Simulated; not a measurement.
# Ca3GeO (Pm-3m): phonons and vibrational spectra

How does Ca3GeO (Pm-3m) vibrate, and is this structure a minimum?

Main program and level: unnamed code; DFT PBEsol, scalar-relativistic, plane waves, PAW; PAW set soft_1.

**1. Set-up**

Symmetry: Pm-3m, No. 221, cubic system. The conventional cell has a = 4.728 Å, b = 4.728 Å, c = 4.728 Å, α = 90.00°, β = 90.00°, γ = 90.00°. Nearest to Ca lie 2 O at 2.36 Å. Nearest to Ge lie 12 Ca at 3.34 Å. O has 6 Ca at 2.36 Å nearest. Farther neighbours and most contacts between anions are not listed.

**2. Bringing the structure to rest**

Harmonic phonons are second derivatives at a point where the forces vanish, and they are wanted at zero stress, so atoms and cell are relaxed first.

Input file input.yaml:

```yaml
crystal:
  lattice:
    - [4.728, 0.0, 0.0]
    - [0.0, 4.728, 0.0]
    - [0.0, 0.0, 4.728]
  atoms:
    - { symbol: Ca, position: [0.5, 0.5, 0.0] }
    - { symbol: Ca, position: [0.0, 0.5, 0.5] }
    - { symbol: Ca, position: [0.5, 0.0, 0.5] }
    - { symbol: Ge, position: [0.0, 0.0, 0.0] }
    - { symbol: O, position: [0.5, 0.5, 0.5] }
kpoints:
  mp_grid: { grid: [8, 8, 8] }
hamiltonian:
  xc: pbesol
  pseudopotentials: { kind: paw, paw: { folder: soft_1 }, xc_functional: pbe }
scf:
  occupations: { method: gaussian, width: 0.1 }
output:
  forces: true
  stress: true
  eigenvalues: true
relax:
  adjacent_minimum: "off"
  f_tol: 0.005
  max_steps: 80
  cell: { stress_tol: 0.05 }
```

Run with:

```console
dft run input.yaml --threads 4 --pin off --max-ram 10240MiB --backend cpu --events-out ev --progress --plain --runs-dir out
```

Numbers of over 12 decimals in the logs are rounded to 6 here.

The log of the run:

```text
Engine: dft, x86_64-unknown-linux-gnu
Pseudopotentials: kind: paw
Pseudopotential: Ca, paw, valence charge 10, recommended cutoff 420 eV (normal), soft_1/Ca.paw
Pseudopotential: Ge, paw, valence charge 14, recommended cutoff 420 eV (normal), soft_1/Ge.paw
Pseudopotential: O, paw, valence charge 6, recommended cutoff 420 eV (normal), soft_1/O.paw
Functional definition: PBEsol
  exchange = pbesol_x
  correlation = pbesol_c
Crystal: 5 atoms, lattice volume = 105.690 Å³
Basis set: ecut = 420 eV, 2103 PW (Γ), exchange–correlation on 64×64×64 points (8 copies of the dense FFT grid, shifted against one another)
Bands: 30, of which v1, the nominal top of the filled ones, is band 25 counted from 1 (24 counted from 0)
Symmetry: 48 space group operations
Space group: Pm-3m (ITA 221), of the structure as read, at distance tolerance 4.7e-5 Å
k-points: 35 of 512
Non-local potential: Ca, projectors of the file, l = 0: 3, l = 1: 2, l = 2: 2
Non-local potential: Ge, projectors of the file, l = 0: 2, l = 1: 2, l = 2: 3, l = 3: 1
Non-local potential: O, projectors of the file, l = 0: 2, l = 1: 2, l = 2: 1
PAW form: soft (Blöchl's): semilocal exchange-correlation on the pseudo side does not see the compensation charge
PAW frozen core: Ca, regenerated for the run's functional, and the local potential with it (the file was generated under x = pbe(κ = 0.804, μ = 0.219515), c = pbe(β = 0.066725))
PAW frozen core: Ge, regenerated for the run's functional, and the local potential with it (the file was generated under x = pbe(κ = 0.804, μ = 0.219515), c = pbe(β = 0.066725))
PAW frozen core: O, regenerated for the run's functional, and the local potential with it (the file was generated under x = pbe(κ = 0.804, μ = 0.219515), c = pbe(β = 0.066725))
PAW one-centre angular grid: Ca, 110 points (default); XC on 64 Gauss nodes
PAW one-centre angular grid: Ge, 590 points (default); XC on 64 Gauss nodes
PAW one-centre angular grid: O, 110 points (default); XC on 64 Gauss nodes
Initial density: superposition of atomic densities (chi_scale 0.1, normalization cell, long waves kept (reshape's long-wave potential 0.00 eV rms))
Initial wavefunctions: pseudopotential atomic-orbital guess
Functional: x = pbesol(κ = 0.804, μ = 0.123457), c = pbesol(β = 0.046)
SCF iter   1: F=—  HF=-10203.824608 eV  |F-HF|=—  |Δ(HF+E_count)|=         —  Δρ=1.13e-1  dr2=1.42e1  ethr=3.10e-3  ⟨swp⟩=8.6  Hψ=5032  notcnv=0
preconditioner: auto → Resta (q_TF=auto, 2.408 Å⁻¹)  ε∞=2.9  [insulator: Δε(μ)=0.189 eV  Ē_g=17.540 eV  σ=0.100 eV  W_gap=0.62  n_scr=26 (ndim 8)  ℏωp=24.0 eV  f_vac=0.000  D(μ)=0.33/eV (n_scr^D=0)  ε∞_Penn≈2.9]
SCF iter   2: F=—  HF=-10201.918691 eV  |F-HF|=—  |Δ(HF+E_count)|=    1.91e0  Δρ=6.98e-2  dr2=4.01e0  ethr=3.10e-3  ⟨swp⟩=3.9  Hψ=2753  notcnv=0  defer=31
preconditioner: auto → Kerker (q_TF=auto, 2.408 Å⁻¹)  [metal: Δε(μ)=0.036 eV  Ē_g=18.514 eV  σ=0.100 eV  W_gap=0.20  n_scr=26 (ndim 8)  ℏωp=24.0 eV  f_vac=0.000  D(μ)=0.13/eV (n_scr^D=0)]
SCF iter   3: F=—  HF=-10201.118010 eV  |F-HF|=—  |Δ(HF+E_count)|=   8.01e-1  Δρ=1.67e-2  dr2=2.57e-1  ethr=3.10e-3  ⟨swp⟩=2.6  Hψ=1803  notcnv=0  defer=31
SCF iter   4: F=—  HF=-10201.146891 eV  |F-HF|=—  |Δ(HF+E_count)|=   2.89e-2  Δρ=7.55e-3  dr2=8.17e-2  ethr=5.14e-4  ⟨swp⟩=2.0  Hψ=1755  notcnv=0  defer=31
SCF iter   5: F=—  HF=-10201.134918 eV  |F-HF|=—  |Δ(HF+E_count)|=   1.20e-2  Δρ=1.64e-3  dr2=8.24e-3  ethr=1.63e-4  ⟨swp⟩=2.0  Hψ=1219  notcnv=0  defer=31
SCF iter   6: F=—  HF=-10201.133509 eV  |F-HF|=—  |Δ(HF+E_count)|=   1.41e-3  Δρ=6.36e-4  dr2=7.81e-4  ethr=1.65e-5  ⟨swp⟩=2.0  Hψ=2048  notcnv=0  defer=31
SCF iter   7: F=—  HF=-10201.132890 eV  |F-HF|=—  |Δ(HF+E_count)|=   6.18e-4  Δρ=4.01e-4  dr2=3.87e-4  ethr=1.56e-6  ⟨swp⟩=2.0  Hψ=1845  notcnv=0  defer=31
SCF iter   8: F=—  HF=-10201.132783 eV  |F-HF|=—  |Δ(HF+E_count)|=   1.07e-4  Δρ=1.48e-4  dr2=4.92e-5  ethr=7.73e-7  ⟨swp⟩=2.0  Hψ=1791  notcnv=0  defer=31
SCF iter   9: F=—  HF=-10201.132622 eV  |F-HF|=—  |Δ(HF+E_count)|=   1.62e-4  Δρ=3.40e-5  dr2=1.64e-6  ethr=9.83e-8  ⟨swp⟩=2.0  Hψ=1253  notcnv=0  defer=31
SCF iter  10: F=—  HF=-10201.132621 eV  |F-HF|=—  |Δ(HF+E_count)|=   3.57e-7  Δρ=9.99e-6  dr2=1.14e-7  ethr=3.29e-9  ⟨swp⟩=2.0  Hψ=1791  notcnv=0  defer=31
SCF iter  11: F=-10201.132621 eV  HF=-10201.132621 eV  |F-HF|=8.99e-10  |Δ(HF+E_count)|=   1.83e-8  Δρ=1.77e-6  dr2=3.90e-9  ethr=2.00e-10  ⟨swp⟩=9.7  Hψ=4388  notcnv=0
SCF 1 converged in 11 iterations: F = -10201.132621 eV  dr2 = 3.90e-9
  greatest PAW one-centre occupation: 0.998 electrons in one spin orbital (limit 2), on the Ge atom at site 3 (counted from 0), in its partial waves of l = 2
relax step   1: F+E_penalty+E_count = -10201.13262123 eV  Δ(F+E_penalty+E_count) = +0.000e0 eV  max|allowed force component| = 2.530e-29 eV/Å  Δτ_max = 0.0000 Å  P = -2.174 GPa  Ω = 105.690 Å³  (11 SCF iters, dr2 threshold 1.00e-7 eV, accepted)
Crystal: 5 atoms, lattice volume = 101.003 Å³
Basis set: ecut = 420 eV, 1935 PW (Γ), exchange–correlation on 64×64×64 points (8 copies of the dense FFT grid, shifted against one another)
Initial density: handed on by an earlier stage of this run
Initial wavefunctions: those handed on with the density
iter 1 solved again at ethr=6.41e-6 eV; its pass at ethr=3.10e-3 eV (dr2=3.20e-3 eV) is discarded
SCF iter   1: F=—  HF=-10201.160866 eV  |F-HF|=—  |Δ(HF+E_count)|=         —  Δρ=1.56e-3  dr2=3.39e-3  ethr=6.41e-6  ⟨swp⟩=1.5  Hψ=5473  notcnv=0
preconditioner: auto → Resta (q_TF=auto, 2.427 Å⁻¹)  ε∞=2.8  [insulator: Δε(μ)=0.127 eV  Ē_g=18.358 eV  σ=0.100 eV  W_gap=0.63  n_scr=26 (ndim 8)  ℏωp=24.5 eV  f_vac=0.000  D(μ)=0.15/eV (n_scr^D=0)  ε∞_Penn≈2.8]
SCF iter   2: F=—  HF=-10201.160112 eV  |F-HF|=—  |Δ(HF+E_count)|=   7.54e-4  Δρ=8.38e-4  dr2=4.11e-4  ethr=6.41e-6  ⟨swp⟩=2.9  Hψ=1726  notcnv=0
SCF iter   3: F=—  HF=-10201.159961 eV  |F-HF|=—  |Δ(HF+E_count)|=   1.51e-4  Δρ=3.30e-4  dr2=9.78e-5  ethr=8.22e-7  ⟨swp⟩=2.0  Hψ=1817  notcnv=0
SCF iter   4: F=—  HF=-10201.159983 eV  |F-HF|=—  |Δ(HF+E_count)|=   2.26e-5  Δρ=1.86e-4  dr2=2.67e-5  ethr=1.96e-7  ⟨swp⟩=2.1  Hψ=1749  notcnv=0
SCF iter   5: F=—  HF=-10201.159986 eV  |F-HF|=—  |Δ(HF+E_count)|=   2.78e-6  Δρ=7.35e-5  dr2=3.58e-6  ethr=5.35e-8  ⟨swp⟩=2.0  Hψ=1269  notcnv=0
SCF iter   6: F=-10201.159985 eV  HF=-10201.159985 eV  |F-HF|=1.57e-8  |Δ(HF+E_count)|=   7.32e-7  Δρ=1.68e-5  dr2=1.54e-7  ethr=1.00e-9  ⟨swp⟩=2.8  Hψ=3935  notcnv=0
SCF 2 converged in 6 iterations: F = -10201.159985 eV  dr2 = 1.54e-7
relax step   2: F+E_penalty+E_count = -10201.15998535 eV  Δ(F+E_penalty+E_count) = -2.736e-2 eV  max|allowed force component| = 1.006e-28 eV/Å  Δτ_max = 0.0000 Å  P = +0.552 GPa  Ω = 101.003 Å³  energy of the carried Pulay correction = +2.074e-3 eV  (6 SCF iters, dr2 threshold 5.00e-7 eV, accepted)
Crystal: 5 atoms, lattice volume = 101.918 Å³
iter 1 solved again at ethr=2.04e-7 eV; its pass at ethr=3.10e-3 eV (dr2=1.02e-4 eV) is discarded
SCF iter   1: F=—  HF=-10201.161271 eV  |F-HF|=—  |Δ(HF+E_count)|=         —  Δρ=3.16e-4  dr2=1.40e-4  ethr=2.04e-7  ⟨swp⟩=2.0  Hψ=5470  notcnv=0
preconditioner: auto → Kerker (q_TF=auto, 2.423 Å⁻¹)  [metal: Δε(μ)=0.094 eV  Ē_g=18.386 eV  σ=0.100 eV  W_gap=0.49  n_scr=26 (ndim 8)  ℏωp=24.4 eV  f_vac=0.000  D(μ)=0.16/eV (n_scr^D=0)]
SCF iter   2: F=—  HF=-10201.161050 eV  |F-HF|=—  |Δ(HF+E_count)|=   2.21e-4  Δρ=1.87e-4  dr2=3.69e-5  ethr=2.04e-7  ⟨swp⟩=2.0  Hψ=1312  notcnv=0
preconditioner: auto → Resta (q_TF=auto, 2.423 Å⁻¹)  ε∞=2.8  [insulator: Δε(μ)=0.097 eV  Ē_g=18.383 eV  σ=0.100 eV  W_gap=0.51  n_scr=26 (ndim 8)  ℏωp=24.4 eV  f_vac=0.000  D(μ)=0.16/eV (n_scr^D=0)  ε∞_Penn≈2.8]
SCF iter   3: F=—  HF=-10201.161047 eV  |F-HF|=—  |Δ(HF+E_count)|=   3.25e-6  Δρ=5.75e-5  dr2=3.24e-6  ethr=7.38e-8  ⟨swp⟩=2.0  Hψ=1822  notcnv=0
SCF iter   4: F=-10201.161046 eV  HF=-10201.161046 eV  |F-HF|=6.19e-9  |Δ(HF+E_count)|=   8.39e-7  Δρ=2.37e-5  dr2=4.74e-7  ethr=1.00e-9  ⟨swp⟩=6.1  Hψ=4434  notcnv=0
SCF 3 converged in 4 iterations: F = -10201.161046 eV  dr2 = 4.74e-7
relax step   3: F+E_penalty+E_count = -10201.16104616 eV  Δ(F+E_penalty+E_count) = -1.061e-3 eV  max|allowed force component| = 5.909e-29 eV/Å  Δτ_max = 0.0000 Å  P = -0.032 GPa  Ω = 101.918 Å³  energy of the carried Pulay correction = +1.661e-3 eV  (4 SCF iters, dr2 threshold 5.00e-7 eV, accepted)
[...]
relax step   4: F+E_penalty+E_count = -10201.15972192 eV  Δ(F+E_penalty+E_count) = +1.324e-3 eV  max|allowed force component| = 2.104e-29 eV/Å  Δτ_max = 0.0000 Å  P = -0.059 GPa  Ω = 101.918 Å³  stress off target by 5.91e-2 GPa  SCF on the basis re-selected at this cell (its energy is not comparable with the rows above)  (7 SCF iters)
[...]
relax step   5: F+E_penalty+E_count = -10201.15978060 eV  Δ(F+E_penalty+E_count) = -5.867e-5 eV  max|allowed force component| = 7.931e-29 eV/Å  Δτ_max = 0.0000 Å  P = -0.001 GPa  Ω = 101.825 Å³  energy of the carried Pulay correction = +4.121e-5 eV  (5 SCF iters, dr2 threshold 8.72e-9 eV, accepted)
iter 1 solved again at ethr=3.39e-7 eV; its pass at ethr=3.10e-3 eV (dr2=1.70e-4 eV) is discarded
SCF iter   1: F=—  HF=-10201.159897 eV  |F-HF|=—  |Δ(HF+E_count)|=         —  Δρ=1.02e-5  dr2=5.22e-8  ethr=3.39e-7  ⟨swp⟩=3.0  Hψ=7668  notcnv=0
eigensolver tolerance schedule: the retry pair's looser diagonalisation over-reported the residual by 3248.41 of it (diagonalisation noise at 0.55 of the residual, at the tolerance the schedule requests for it); recorded, not acted on — ethr = c·dr2/N_el stays at c = 1.0e-1
preconditioner: auto → Resta (q_TF=auto, 2.423 Å⁻¹)  ε∞=2.8  [insulator: Δε(μ)=0.101 eV  Ē_g=18.381 eV  σ=0.100 eV  W_gap=0.53  n_scr=26 (ndim 8)  ℏωp=24.4 eV  f_vac=0.000  D(μ)=0.16/eV (n_scr^D=0)  ε∞_Penn≈2.8]
SCF iter   2: F=—  HF=-10201.159709 eV  |F-HF|=—  |Δ(HF+E_count)|=   1.88e-4  Δρ=1.14e-5  dr2=8.55e-8  ethr=1.04e-10  ⟨swp⟩=3.0  Hψ=2380  notcnv=0
SCF iter   3: F=—  HF=-10201.159709 eV  |F-HF|=—  |Δ(HF+E_count)|=   1.36e-8  Δρ=5.02e-6  dr2=1.15e-8  ethr=1.04e-10  ⟨swp⟩=2.0  Hψ=1227  notcnv=0
SCF iter   4: F=—  HF=-10201.159709 eV  |F-HF|=—  |Δ(HF+E_count)|=   2.44e-9  Δρ=1.06e-6  dr2=2.95e-10  ethr=2.29e-11  ⟨swp⟩=2.0  Hψ=1227  notcnv=0
SCF iter   5: F=-10201.159709 eV  HF=-10201.159709 eV  |F-HF|=3.64e-12  |Δ(HF+E_count)|=  5.09e-10  Δρ=1.61e-7  dr2=1.55e-11  ethr=1.00e-12  ⟨swp⟩=3.1  Hψ=3866  notcnv=0
SCF 6 converged in 5 iterations: F = -10201.159709 eV  dr2 = 1.55e-11
relax step   6: F+E_penalty+E_count = -10201.15970924 eV  Δ(F+E_penalty+E_count) = +7.135e-5 eV  max|allowed force component| = 3.429e-29 eV/Å  Δτ_max = 0.0000 Å  P = -0.001 GPa  Ω = 101.825 Å³  stress off target by 1.32e-3 GPa  SCF on the basis re-selected at this cell (its energy is not comparable with the rows above)  (5 SCF iters)
basis re-selected at this cell: Δ(F+E_penalty+E_count) = +7.135e-5 eV, ΔP = -0.000 GPa vs the last step (what re-selecting the basis moved, of the pressure what is left beyond the Pulay correction that the steps carried, after the strain that the cell walked since its last selection, with what the two solves' SCF thresholds leave and, on support functions, any second-order correction that the steps lacked; it is no m [...]
SCF converged after 5 iterations
Free energy (F): -10201.159709 eV
Harris-Foulkes:  -10201.159709 eV  (|F-HF|=3.64e-12)
Internal energy: -10201.158922 eV  (E = F + TS)
E sigma→0 (E₀):  -10201.159315 eV
Entropy (-TS):   -0.000788 eV (-0.158 meV/atom)
Fermi energy:    9.393576 eV
--- Per-component energies (eV) ---
  E_band       = -503.150320
  E_kinetic    = 1028.359767
  E_local      = -4528.720158  (includes V_loc(G=0)·N_el)
  E_nonlocal   = 545.249365
  E_hartree    = 1818.981038
  E_xc         = -524.294875
  E_vxc        = -633.611110  (∫ρ·V_xc dr)
  E_paw        = -4660.429552  (= ΣΔE_a)
  E_vpaw       = -552.391083  (= ΣTr[D̂ρ^β])
  E_aug_tail   = 0.000769  (compensation charges beyond the density's cutoff)
  E_ewald      = -3881.614884
  E_core_change = 1.309609  (= ΣΔE_core)
  E_smearing   = -0.000788  (= −TS)
  E_closure    = -0.000000  (closes the sum)
  Σ components = -10201.159709   (vs F -10201.159709, Δ=0.00e0)
--- Forces (eV/Å), atoms counted from 1 ---
  atom   1  Ca     0.00000000    -0.00000000     0.00000000
  atom   2  Ca    -0.00000000     0.00000000    -0.00000000
  atom   3  Ca     0.00000000    -0.00000000    -0.00000000
  atom   4  Ge    -0.00000000    -0.00000000    -0.00000000
  atom   5  O     -0.00000000     0.00000000     0.00000000
  max |Σ_I F_I| component: 4.52e-29 eV/Å
--- Stress (GPa, compression-positive) ---
       -0.001322      -0.000000       0.000000
       -0.000000      -0.001322       0.000000
        0.000000       0.000000      -0.001322
  P = ⅓ Tr σ = -0.0013 GPa (-0.013 kbar)
--- Band table (eV; the first three rows and the last of 35) ---
  k-point 0: bands = [... 21 lower, 5.0709, 9.3452, 9.3452, 9.4465, 9.4465, 9.4465, 10.0274, 10.0274, ... 1 higher]
  k-point 1: bands = [... 21 lower, 5.0494, 8.3315, 9.1397, 9.1397, 9.4713, 9.9941, 10.0837, 10.4577, ... 1 higher]
  k-point 2: bands = [... 21 lower, 4.9994, 7.2699, 8.7806, 8.7806, 9.8216, 10.2375, 10.4749, 11.1780, ... 1 higher]
  k-point 34: bands = [... 21 lower, 3.6314, 7.8878, 7.8878, 7.8878, 10.5006, 10.5006, 10.5006, 12.1556, ... 1 higher]
--- Relaxed structure (4 steps of the walk, 4 accepted, 2 SCFs on fresh bases) ---
  F+E_penalty+E_count = -10201.15970924 eV   max|allowed force component| = 3.429e-29 eV/Å   (the final SCF, on the basis selected at the relaxed cell)
  cell:  # Å, volume = 101.8249 Å³
    - [4.669654, 0, 0]
    - [0, 4.669654, 0]
    - [0, 0.0, 4.669654]
  atoms:
    - { symbol: Ca, position: [0.500000, 0.500000, 0] }
    - { symbol: Ca, position: [0, 0.500000, 0.500000] }
    - { symbol: Ca, position: [0.500000, 0, 0.500000] }
    - { symbol: Ge, position: [0, 0, 0] }
    - { symbol: O, position: [0.500000, 0.500000, 0.500000] }
```

The job ended after 7.9 s (4 threads of Intel Xeon Platinum 8488C (Sapphire Rapids), shared host; peak memory 0.49 GiB; 29 s of CPU time).

Step by step:

```
step  energy less that of the first step (eV)  largest force component (eV/Å)  pressure (GPa)  volume (Å³)
   1                                   0.0000                          0.0000           -2.17       105.69
   2                                  -0.0274                          0.0000            0.55       101.00
   3                                  -0.0284                          0.0000           -0.03       101.92
  4*                                  -0.0271                          0.0000           -0.06       101.92
   5                                  -0.0272                          0.0000            0.00       101.82
  6*                                  -0.0271                          0.0000            0.00       101.82
```

Relaxation steps marked * repeat the geometry before them on a plane-wave basis chosen anew for their cell, so energy and pressure can jump there.

The run keeps the 48 symmetry operations that it works with, so distortions that break them were not tested.

```
conventional cell, symmetrised  before  after  change
                         a (Å)   4.728  4.670  -1.2 %
                         b (Å)   4.728  4.670  -1.2 %
                         c (Å)   4.728  4.670  -1.2 %
              volume (Å³/atom)   21.14  20.36  -3.7 %
```

Final coordinates:

```cif
data_structure
_symmetry_space_group_name_H-M 'P 1'
_symmetry_Int_Tables_number 1
_cell_length_a 4.6697
_cell_length_b 4.6697
_cell_length_c 4.6697
_cell_angle_alpha 90.000
_cell_angle_beta 90.000
_cell_angle_gamma 90.000
_cell_volume 101.82
loop_
_atom_site_label
_atom_site_type_symbol
_atom_site_fract_x
_atom_site_fract_y
_atom_site_fract_z
_atom_site_occupancy
Ca1 Ca 0.50000 0.50000 0.00000 1
Ca2 Ca 0.00000 0.50000 0.50000 1
Ca3 Ca 0.50000 0.00000 0.50000 1
Ge4 Ge 0.00000 0.00000 0.00000 1
O5 O 0.50000 0.50000 0.50000 1
```

This step gave:

- pressure: -0.001322 GPa
- volume per atom: 20.36 Å³
- gap on the k-mesh: 0 eV

In this step the volume went from 21.14 to 20.36 Å³/atom.

**3. Tight relaxation**

Phonons need a cell at rest on their own settings, so the relaxation is repeated with tight tolerances on forces and stress on the k mesh and occupations of the first response run.

input.yaml, the sections that differ from step 2:

```yaml
crystal:
  lattice:
    - [4.6696542731, 0.0, 0.0]
    - [0.0, 4.6696542731, 0.0]
    - [0.0, 0.0, 4.6696542731]
  atoms:
    - { symbol: Ca, position: [0.5, 0.5, 0.0] }
    - { symbol: Ca, position: [0.0, 0.5, 0.5] }
    - { symbol: Ca, position: [0.5, 0.0, 0.5] }
    - { symbol: Ge, position: [0.0, 0.0, 0.0] }
    - { symbol: O, position: [0.5, 0.5, 0.5] }
scf:
  occupations: { method: methfessel_paxton, width: 0.2 }
relax:
  adjacent_minimum: "off"
  f_tol: 0.001
  max_steps: 60
  cell: { stress_tol: 0.01 }
# kpoints, hamiltonian, output: as in step 2
```

The log of the run:

```text
[...]
Crystal: 5 atoms, lattice volume = 101.825 Å³
Basis set: ecut = 420 eV, 1935 PW (Γ), exchange–correlation on 64×64×64 points (8 copies of the dense FFT grid, shifted against one another)
Bands: 30, of which v1, the nominal top of the filled ones, is band 25 counted from 1 (24 counted from 0)
Symmetry: 48 space group operations
[...]
k-points: 35 of 512
[...]
--- Relaxed structure (1 steps of the walk, 1 accepted, 1 SCFs on fresh bases) ---
[...]
cell:  # Å, volume = 101.8249 Å³
    - [4.6696542731, 0.0, 0.0]
    - [0.0, 4.6696542731, 0.0]
    - [0.0, 0.0, 4.6696542731]
  atoms:
    - { symbol: Ca, position: [0.5, 0.5, 0.0] }
    - { symbol: Ca, position: [0.0, 0.5, 0.5] }
    - { symbol: Ca, position: [0.5, 0.0, 0.5] }
    - { symbol: Ge, position: [0.0, 0.0, 0.0] }
    - { symbol: O, position: [0.5, 0.5, 0.5] }
[key lines of the parts left out:]
SCF converged after 9 iterations
Free energy (F): -10201.159311 eV
Fermi energy:    9.374979 eV
P = ⅓ Tr σ = -0.0001 GPa (-0.001 kbar)
```

Wall time 3.1 s (4 threads); peak memory 0.48 GiB; 11 s of CPU time.

Little changed from the start: no atom moved by 0.005 Å and no cell edge by 0.1 %.

This step gave:

* pressure: -5.46e-5 GPa

The forces vanish by symmetry and the pressure is 0.000 GPa, within the tolerances set. The cell now holds 20.36 Å³/atom.

[end of part 1 of 3]

[Logs are printed without paths, hosts, clocks, repeated set-up lines and the standing remarks that a program may print on its own settings, such as how far it seeks lower states.]

[Hosts, paths, dates, database ids (printed as entryN), source tags and the programs' standing remarks are cut or masked in the printed files.]
